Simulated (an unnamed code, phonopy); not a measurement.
```cif
data_be2c
_symmetry_space_group_name_H-M 'Fm-3m'
_symmetry_Int_Tables_number 225
_cell_length_a 4.3587
_cell_length_b 4.3587
_cell_length_c 4.3587
_cell_angle_alpha 90.000
_cell_angle_beta 90.000
_cell_angle_gamma 90.000
_cell_volume 82.81
loop_
_atom_site_label
_atom_site_type_symbol
_atom_site_symmetry_multiplicity
_atom_site_Wyckoff_symbol
_atom_site_fract_x
_atom_site_fract_y
_atom_site_fract_z
_atom_site_occupancy
Be1 Be 8 c 0.25000 0.75000 0.75000 1
C1 C 4 a 0.00000 0.00000 0.00000 1
_calc_subject 'How Be2C (Fm-3m) expands on warming'
_calc_method 'DFT RPBE, scalar-relativistic, plane waves, PAW'
_calc_program 'unnamed code and phonopy 4.10.0'
_calc_settings_of_one_run 'cutoff 487.2 eV, 12×12×12 k-mesh, fixed occupations, highest temperature 1200 K, 4×4×4 q-mesh'
_calc_cost '5 runs, 6.5 min in all on 4 threads of Intel Xeon Platinum 8488C (Sapphire Rapids), shared host (the runs of this entry)'
_calc_notes 'The database entry behind the starting cell differs from later determinations by our own check (0.1 to 0.3 % short, probably kX units). The program’s warnings: phonon interpolation lacks quadrupole term and thermal expansion settings.'
_calc_settings_of_these_figures 'RPBE, 487.2 eV, k 12×12×12, q 4×4×4'
_calc_volume_expansion_coefficient_at_298_k '23.77 1e-6/K'
_calc_c_p_at_298_k '13.62 J/mol-atom/K'
_calc_entropy_at_298_k '7.168 J/mol-atom/K'
_calc_isothermal_bulk_modulus_at_298_k '183.9 GPa'
_calc_grueneisen_parameter_at_298_k '1.373'
_calc_volume_at_298_k '7.040 Å³/atom'
_calc_principal_linear_expansion_coefficients_at_298_k '7.923, 7.923, 7.923 1e-6/K'
```

[Logs are printed without paths, hosts, clocks, repeated set-up lines and the standing remarks that a program may print on its own settings, such as how far it seeks lower states.]

[Hosts, paths, dates, database ids (printed as entryN), source tags and the programs' standing remarks are cut or masked in the printed files.]

[A step with changed settings may run another functional than the one named; its input shows which.]
